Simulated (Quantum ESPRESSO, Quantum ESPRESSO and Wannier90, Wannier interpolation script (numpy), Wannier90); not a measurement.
# Co: anisotropy of the anomalous Hall effect

The moments of Co are set along different axes. Does the Hall vector follow them, and does its size change?

Main program and level: Quantum ESPRESSO and Wannier90; PBE, plane waves, spinors with spin–orbit coupling; Wannier interpolation.

**What experiment says.** Anomalous Hall conductivity: 480 S/cm (counted along the magnetisation); hexagonal cobalt, as quoted in X. Wang, D. Vanderbilt, J. R. Yates and I. Souza, arXiv:0708.0858 (2007), Table II.

**1. Starting point**

Symmetry: P6_3/mmc, No. 194, hexagonal system. The conventional cell has a = 2.507 Å, b = 2.507 Å, c = 4.070 Å, α = 90.00°, β = 90.00°, γ = 120.00°. Co has 12 Co at 2.50 to 2.51 Å nearest.

As a file:

```cif
data_structure
_symmetry_space_group_name_H-M 'P6_3/mmc'
_symmetry_Int_Tables_number 194
_cell_length_a 2.5074
_cell_length_b 2.5074
_cell_length_c 4.0699
_cell_angle_alpha 90.000
_cell_angle_beta 90.000
_cell_angle_gamma 120.000
_cell_volume 22.16
loop_
_atom_site_label
_atom_site_type_symbol
_atom_site_symmetry_multiplicity
_atom_site_Wyckoff_symbol
_atom_site_fract_x
_atom_site_fract_y
_atom_site_fract_z
_atom_site_occupancy
Co1 Co 2 c 0.33333 0.66667 0.25000 1
```

The cell is taken from the Crystallography Open Database. 

**2. SCF on spinors, Quantum ESPRESSO**

Without spin–orbit coupling the anomalous Hall conductivity of a collinear magnet vanishes, so the run uses two-component states. It also sets the energy scale for the windows of the Wannier step. With the coupling on, the direction of the moments lowers the symmetry and decides which components may be finite.

Starting order: parallel moments, majority spin along (0.00, 0.00, 1.00).

File scf.in:

```
&control
  calculation = 'scf', prefix = 'w', outdir = './tmp', pseudo_dir = './pseudo'
/
&system
  ibrav = 0, nat = 2, ntyp = 1
  ecutwfc = 82
  occupations = 'smearing', smearing = 'fd', degauss = 0.003675
  nbnd = 55
  noncolin = .true., lspinorb = .true.
  starting_magnetization(1) = 0.176, angle1(1) = 0.0000, angle2(1) = 0.0000
/
&electrons
  conv_thr = 1e-09, mixing_beta = 0.4, mixing_mode = 'plain', electron_maxstep = 100
/
CELL_PARAMETERS angstrom
 2.50740000 0.00000000 0.00000000
 -1.25370000 2.17147210 0.00000000
 0.00000000 0.00000000 4.06990000
ATOMIC_SPECIES
 Co 1.0 Co.upf
ATOMIC_POSITIONS crystal
 Co 0.33333333 0.66666667 0.25000000
 Co 0.66666667 0.33333333 0.75000000
K_POINTS automatic
 10 10 5 0 0 0
```

Run with:

```console
$ OMP_NUM_THREADS=1 mpirun -n 4 pw.x -nk 4 -in scf.in > scf.out
```

Output:

```text
[excerpt: banner, timings and solver notes left out]
Program PWSCF v.7.5 starts
     bravais-lattice index     =            0
     lattice parameter (alat)  =       4.7383  a.u.
     unit-cell volume          =     149.5403 (a.u.)^3
     number of atoms/cell      =            2
     number of atomic types    =            1
     number of electrons       =        34.00
     number of Kohn-Sham states=           55
[...]
Called by *egterg:
     Called by h_psi:
                                        0.00s GPU  (     441 calls)
     General routines
     Parallel routines
=------------------------------------------------------------------------------=
   JOB DONE.
=------------------------------------------------------------------------------=
=------------------------------------------------------------------------------=
   JOB DONE.
=------------------------------------------------------------------------------=
[key lines of the parts left out:]
total magnetization       =     0.00    -0.00     3.38 Bohr mag/cell
!    total energy              =    -612.06221400 Ry
the Fermi energy is    18.7296 ev
convergence has been achieved in  10 iterations
```

It took 16 s on 4 MPI ranks of AMD EPYC 9R45, shared host.

Numbers from this step:

```
Fermi energy           : 18.73 eV
magnetization          : 0, 0, 3.38 μB
absolute magnetization : 3.73 μB
```

The run ends ferromagnetic, in the typed pattern.

**3. Non-self-consistent run**

This interface needs every point of a uniform mesh, without symmetry, and many empty states for the outer window.

File nscf.in:

```
&control
  calculation = 'nscf', prefix = 'w', outdir = './tmp', pseudo_dir = './pseudo', verbosity = 'low'
/
&system
  ibrav = 0, nat = 2, ntyp = 1
  ecutwfc = 82
  occupations = 'smearing', smearing = 'fd', degauss = 0.003675
  nbnd = 90
  noncolin = .true., lspinorb = .true.
  starting_magnetization(1) = 0.176, angle1(1) = 0.0000, angle2(1) = 0.0000
  nosym = .true., noinv = .true.
/
&electrons
  conv_thr = 1e-09, mixing_beta = 0.4, mixing_mode = 'plain', electron_maxstep = 100, diago_full_acc = .true.
/
CELL_PARAMETERS angstrom
 2.50740000 0.00000000 0.00000000
 -1.25370000 2.17147210 0.00000000
 0.00000000 0.00000000 4.06990000
ATOMIC_SPECIES
 Co 1.0 Co.upf
ATOMIC_POSITIONS crystal
 Co 0.33333333 0.66666667 0.25000000
 Co 0.66666667 0.33333333 0.75000000
K_POINTS crystal
144
 0.0000000000 0.0000000000 0.0000000000 0.00694444
 0.0000000000 0.0000000000 0.2500000000 0.00694444
 0.0000000000 0.0000000000 0.5000000000 0.00694444
 ... (the rest of the uniform mesh)
```

Run with:

```console
$ OMP_NUM_THREADS=1 mpirun -n 4 pw.x -nk 4 -in nscf.in > nscf.out
```

Output:

```text
[excerpt: banner, timings and solver notes left out]
[banner, memory and clock lines left out]
     bravais-lattice index     =            0
     lattice parameter (alat)  =       4.7383  a.u.
     unit-cell volume          =     149.5403 (a.u.)^3
     number of atoms/cell      =            2
     number of atomic types    =            1
     number of electrons       =        34.00
     number of Kohn-Sham states=           90
     kinetic-energy cutoff     =      82.0000  Ry
     charge density cutoff     =     328.0000  Ry
     Exchange-correlation= PBE
[...]
Error in routine cdiaghg (293):
     S matrix not positive definite
 %%%%%%%%%%%%%%%%%%%%%%%%%%%%%%%%%%%%%%%%%%%%%%%%%%%%%%%%%%%%%%%%%%%%%%%%%%%%%%
     stopping ...
MPI_ABORT was invoked on rank 0 in communicator MPI_COMM_WORLD
  Errorcode: 293
NOTE: invoking MPI_ABORT causes Open MPI to kill all MPI processes.
You may or may not see output from other processes, depending on
exactly when Open MPI kills them.
"abort". This may have caused other processes in the application to be
terminated by signals sent by prterun (as reported here).
"abort". This may have caused other processes in the application to be
terminated by signals sent by prterun (as reported here).
```

Run time: 5.4 s. Hardware: 4 MPI ranks.

The run ended with an error.

The Davidson solver's overlap matrix lost its positive definiteness, a known stop of this solver when many empty states are asked for; the log doesn't name the cause. The step is repeated with the slower conjugate-gradient solver.

**4. Non-self-consistent run**

The step is run again.

Changes to nscf.in since step 3:

```diff
@@ -13,3 +13,3 @@
 &electrons
-  conv_thr = 1e-09, mixing_beta = 0.4, mixing_mode = 'plain', electron_maxstep = 100, diago_full_acc = .true.
+  conv_thr = 1e-09, mixing_beta = 0.4, mixing_mode = 'plain', electron_maxstep = 100, diago_full_acc = .true., diagonalization = 'cg'
 /
```

Output:

```text
[excerpt: banner, timings and solver notes left out]
[banner, memory and clock lines left out]
     bravais-lattice index     =            0
     lattice parameter (alat)  =       4.7383  a.u.
     unit-cell volume          =     149.5403 (a.u.)^3
     number of atoms/cell      =            2
     number of atomic types    =            1
     number of electrons       =        34.00
     number of Kohn-Sham states=           90
     kinetic-energy cutoff     =      82.0000  Ry
     charge density cutoff     =     328.0000  Ry
[...]
c_bands:  2 eigenvalues not converged
     c_bands:  3 eigenvalues not converged
     c_bands:  2 eigenvalues not converged
     c_bands:  2 eigenvalues not converged
     c_bands:  2 eigenvalues not converged
     c_bands:  2 eigenvalues not converged
     End of band structure calculation
     Number of k-points >= 100: set verbosity='high' to print the bands.
     the Fermi energy is    18.7270 ev
     (compare with:    18.7296 eV, computed in scf)
     XML data file, pseudopotentials, collected wavefunctions
                                        0.00s GPU  (  135695 calls)
                                        0.00s GPU  (  135695 calls)
```

Elapsed: 2.2 min, on 4 MPI ranks; 8.8 min of CPU time.

**5. Overlaps, projections and spin matrices**

Overlaps between neighbouring points give spreads and the position operator; the spin matrices serve the spin current.

File pw2wan.in:

```
&inputpp
  outdir = './tmp', prefix = 'w', seedname = 'w'
  write_mmn = .true., write_amn = .true., write_spn = .true., spn_formatted = .true.
/
```

Run with:

```console
$ OMP_NUM_THREADS=1 mpirun -n 4 pw2wannier90.x -in pw2wan.in > pw2wannier90.out
```

Output:

```text
[excerpt: banner, timings and solver notes left out]
[banner, memory and clock lines left out]
     Reading nscf_save data
     ./tmp/w.save/
     IMPORTANT: XC functional enforced from input :
     Exchange-correlation= PBE
                           (   1   4   3   4   0   0   0)
     Any further DFT definition will be discarded
     Please, verify this is what you really want
     Reading collected, re-writing distributed wavefunctions
      Spin CASE ( non-collinear )
  Wannier mode is: standalone
  -----------------
  *** Reading nnkp
  -----------------
[...]
-0.000005    0.577353    0.405789  1  1  1    1.000000
[... cut ...]
  *** Compute  A projections
  Number of local k points =      144
  AMN calculated
  ---------------
  *** Compute  M
  ---------------
  Number of local k points =      144
  MMN calculated
  ------------------
  *** Compute  Spin
  ------------------
  Number of local k points =      144
  SPIN calculated
  *** Orbital terms are not computed
  *** SHC terms are not computed
  ----------------
  *** Write bands
  ----------------
  *** Plot info is not printed
  *** Parity info is not printed
  ------------
  *** Stop pp
  ------------
     Internal routines:
     Internal routines:
```

The job ended after 20 s (4 MPI ranks; 80 s of CPU time).

**6. Wannier90**

The subspace is chosen for smoothness across the zone with the frozen states kept; with no localisation steps the functions are the projections of the trial orbitals on that subspace.

File w.win:

```
num_wann = 36
num_bands = 74
exclude_bands = 1-16
dis_win_max = 65.72
dis_froz_max = 21.73
dis_num_iter = 40
dis_conv_tol = 1e-7
dis_mix_ratio = 0.8
num_iter = 0
conv_tol = 1e-6
conv_window = 4
num_print_cycles = 50
guiding_centres = true
spinors = true
spn_formatted = true
write_u_matrices = true
begin projections
f=0.333333,0.666667,0.250000:s;p;d
f=0.666667,0.333333,0.750000:s;p;d
end projections
begin unit_cell_cart
ang
 2.50740000 0.00000000 0.00000000
 -1.25370000 2.17147210 0.00000000
 0.00000000 0.00000000 4.06990000
end unit_cell_cart
begin atoms_frac
Co 0.33333333 0.66666667 0.25000000
Co 0.66666667 0.33333333 0.75000000
end atoms_frac
mp_grid = 6 6 4
begin kpoints
 0.0000000000 0.0000000000 0.0000000000
 0.0000000000 0.0000000000 0.2500000000
 0.0000000000 0.0000000000 0.5000000000
 ... (the rest of the uniform mesh)
end kpoints
```

Run with:

```console
$ OMP_NUM_THREADS=1 mpirun -n 4 wannier90.x w > wannier90.out
```

Output:

```text
[excerpt: banners, tables of k-points and intermediate centres left out]
                                    SYSTEM
                                    ------
                              Lattice Vectors (Ang)
                    a_1     2.507400   0.000000   0.000000
                    a_2    -1.253700   2.171472   0.000000
                    a_3     0.000000   0.000000   4.069900
                   Unit Cell Volume:      22.15958  (Ang^3)
                        Reciprocal-Space Vectors (Ang^-1)
                    b_1     2.505857   1.446757  -0.000000
[...]
 All done: wannier90 exiting
```

Wannier90's subspace iteration was stopped at its cap, which is common practice; the check of the interpolation is the first test of the model.

Read from the output:

```
gauge-invariant spread : 20.08 Å²
diagonal spread        : 0.01279 Å²
off-diagonal spread    : 17.38 Å²
total spread           : 37.47 Å²
```

**7. Sums over the zone**

The Berry curvature peaks sharply where spin–orbit coupling splits states near the Fermi energy, so the sum is repeated on finer meshes, and a temperature smooths the occupation step.

A script takes Wannier90's subspace and gauge as they are, with no iterations of its own, and reads the exact spin matrices. Pairs of states closer than 0.02 eV are damped in the spin and orbital sums (the key broadening serves the optics alone). Meshes are rounded to multiples of the Wannier mesh, and the results are averaged over the point group, which imposes its zeros and equalities. The key l_leaves_out drops the listed p shells from the orbital operator. Vectors are given as (σ_yz, σ_zx, σ_xy). The axis is that of the majority spin, which the programs print as a positive magnetization (up less down electrons); the magnetic moment of electrons points against their spin, so papers that count along it give the other sign.

File berry.in:

```
seed = w
model = wannier90
reduce_mesh = true
fermi_energy = 18.72958
temperature = 100
threads = 4
electrons = 18
moments = 0.000 -0.000 1.770  -0.000 0.000 1.770
meshes = 42 42 28  90 90 60  132 132 88
outer_window = 9.59 65.72
frozen_window = 9.59 21.73
l_leaves_out = 2 5  # p shells of the metals
broadening = 0.05
plane = -0.5 -0.0 -0.5  1 0 0  0 0 1
plane_points = 61
node_window = 0.2
node_mesh = 14
```

Run with:

```console
$ python berry.py berry.in
```

Output:

```text
Wannier interpolation of Berry-phase quantities

 bands 74, functions 36, k-points 144 (6 6 4), neighbours 8
 states in the outer window: 54 to 72; frozen: 20 to 24
 subspace: Omega_I = 20.0799 A^2 [...]; least singular value of the projections 2.57e-01; [...]; share on the trial orbitals 0.9780
 total spread 37.4701 A^2
   n      centre (A)                     spread (A^2)
   1    0.0000    1.4476    1.0175     1.7083
   2    0.0000    1.4476    1.0175     1.7138
   3    0.0000    1.4477    1.0175     1.7256
   4    0.0000    1.4477    1.0175     1.7414
   5    0.0000    1.4630    1.0175     1.6731
   6    0.0000    1.4721    1.0175     1.6985
[...]
sums are averaged over 24 operations of the point group (12 with time reversal)
 Fermi level of the model for 18 electrons at 100 K: 18.7429 eV (+13 meV from the typed one)
 model ready after 9 s

 anomalous Hall conductivity at the Fermi level (S/cm)
   mesh            T = 0: yz          zx          xy    |  T: yz          zx          xy       seconds   points summed
   42   42   28          0.0         0.0      -649.1  |         0.0         0.0      -593.3      16.3     49392
   90   90   60          0.0         0.0      -400.5  |         0.0         0.0      -456.3      10.5     31104
  132  132   88          0.0         0.0      -386.6  |         0.0         0.0      -603.8      30.6     89856
 mesh 42 42 28: spin Hall z:xy x:yz y:zx    -121.0    1224.1     -68.2; orbital    1709.1    1960.0    1865.4; Nernst   0.000   0.000  -1.138
 mesh 90 90 60: spin Hall z:xy x:yz y:zx    -107.3    1216.3    -204.6; orbital    1719.4    1949.8    1848.2; Nernst   0.000   0.000   0.109
 mesh 132 132 88: spin Hall z:xy x:yz y:zx    -118.4    1229.9     -91.5; orbital    1699.1    1954.3    1871.0; Nernst   0.000   0.000  -0.890
 largest part removed by the averaging on the shifted mesh 42 42 28 (noise of model and mesh): ahc 30, shc 122, ohc 102

 at the Fermi level, T = 100 K: states below 18.002, density of states 1.805 /eV a cell
 anomalous Nernst conductivity yz zx xy (A/(m K)):     0.000     0.000    -0.890
 plasma energies xx yy zz (eV):    6.081    6.081    6.415
 spin moment of the model (muB):    0.000    0.000    3.305
 orbital moment about the atoms (muB):   0.0000   0.0000   0.1863
 spin Hall conductivity ((hbar/e) S/cm); rows current, columns field
   x         0.0        0.0        0.0
             0.0        0.0     1229.9
             0.0       91.5        0.0
   y         0.0        0.0    -1229.9
             0.0        0.0        0.0
           -91.5        0.0        0.0
   z         0.0     -118.4        0.0
           118.4        0.0        0.0
             0.0        0.0        0.0
 orbital (atom-centred) Hall conductivity ((hbar/e) S/cm); rows current, columns field
   x         0.0        0.0        0.0
             0.0        0.0     1954.3
             0.0    -1871.0        0.0
   y         0.0        0.0    -1954.3
             0.0        0.0        0.0
          1871.0        0.0        0.0
   z         0.0     1699.1        0.0
         -1699.1        0.0        0.0
             0.0        0.0        0.0
[...]
curvature map on 61 x 61 points: largest |Omega| x y z (A^2)     1272.4      734.5     1410.2

 touching points of neighbouring bands within 0.2 eV: 40 found (4 s; the search isn't exhaustive)
    k (fractional)              lower band  E-EF (eV)  Chern number
  -0.0658  -0.0658  -0.2157       20       0.092 line or unresolved
   0.0024   0.0128   0.0048       20      -0.143 line or unresolved
   0.4110  -0.0591  -0.4503       18       0.135 line or unresolved
  -0.0591   0.4109  -0.4503       18       0.135 line or unresolved
  -0.3214   0.0000  -0.4872       18      -0.106 line or unresolved
   0.0000  -0.3214  -0.4873       18      -0.106 line or unresolved
   0.0827   0.0838   0.0000       20      -0.180 line or unresolved
  -0.3214   0.3214   0.4872       18      -0.106 line or unresolved
   0.3214  -0.3214   0.4873       18      -0.106 line or unresolved
   0.4435   0.0000  -0.4968       16       0.006 line or unresolved
   0.0000   0.4435  -0.4968       16       0.006       +1
   0.0716   0.0941   0.0000       20      -0.183 line or unresolved
  -0.3214   0.0000   0.4873       18      -0.106 line or unresolved
   0.0000  -0.3214   0.4872       18      -0.106 line or unresolved
  -0.4110   0.3519  -0.4503       18       0.135 line or unresolved
   0.3518  -0.4109  -0.4503       18       0.135 line or unresolved
   0.0658   0.0658   0.2157       20       0.092 line or unresolved
   0.1628  -0.1049   0.0000       20      -0.192 line or unresolved
  -0.1049   0.1628   0.0000       20      -0.192 line or unresolved
  -0.4110   0.0591   0.4503       18       0.135 line or unresolved
   0.0591  -0.4109   0.4503       18       0.135 line or unresolved
   0.1656  -0.0945   0.0000       20      -0.183 line or unresolved
  -0.0944   0.1656   0.0000       20      -0.183 line or unresolved
  -0.0658   0.1316   0.2157       20       0.092 line or unresolved
   0.1316  -0.0658   0.2157       20       0.092 line or unresolved
  -0.1665   0.0836   0.0000       20      -0.180 line or unresolved
   0.0836  -0.1665   0.0000       20      -0.180 line or unresolved
  -0.0719  -0.0939   0.0000       20      -0.183 line or unresolved
  -0.0939  -0.0719   0.0000       20      -0.183 line or unresolved
  -0.3214   0.3214  -0.4873       18      -0.106 line or unresolved
   0.3214  -0.3214  -0.4872       18      -0.106 line or unresolved
   0.0658  -0.1316   0.2157       20       0.092 line or unresolved
  -0.1316   0.0658   0.2157       20       0.092 line or unresolved
   0.3519  -0.4110   0.4503       18       0.135 line or unresolved
  -0.4109   0.3518   0.4503       18       0.135 line or unresolved
  -0.1024  -0.0613   0.0000       20      -0.189 line or unresolved
  -0.0613  -0.1024   0.0000       20      -0.189 line or unresolved
   0.0658   0.0658  -0.2157       20       0.092 line or unresolved
  -0.0035   0.0234   0.0000       21      -0.072 line or unresolved
   0.3687   0.0000  -0.5000       17      -0.030 line or unresolved

 done after 72 s
```

Wall time 73 s (4 threads); peak memory 0.58 GiB; 4.3 min of CPU time.

The model could not be held against a path, so its sums are not taken as properties.

Numbers from this step:

```yaml
least_singular_value_of_the_projections: 0.2573
```

(Continued in part 2 of 2.)

[Logs and program files are shortened in this print: banners, set-up blocks, solver, clock and traceback lines can be left out without a mark of their own.]

[Logs are printed without paths, hosts, clocks, repeated set-up lines and the standing remarks that a program may print on its own settings, such as how far it seeks lower states.]

[Hosts, paths, dates, database ids (printed as entryN), source tags and the programs' standing remarks are cut or masked in the printed files.]

[Where a cell is said to come from a database of computed structures, the database is the Materials Project.]

[Lattice constants of own cells that a recipe calls measured were typed without a cited source.]
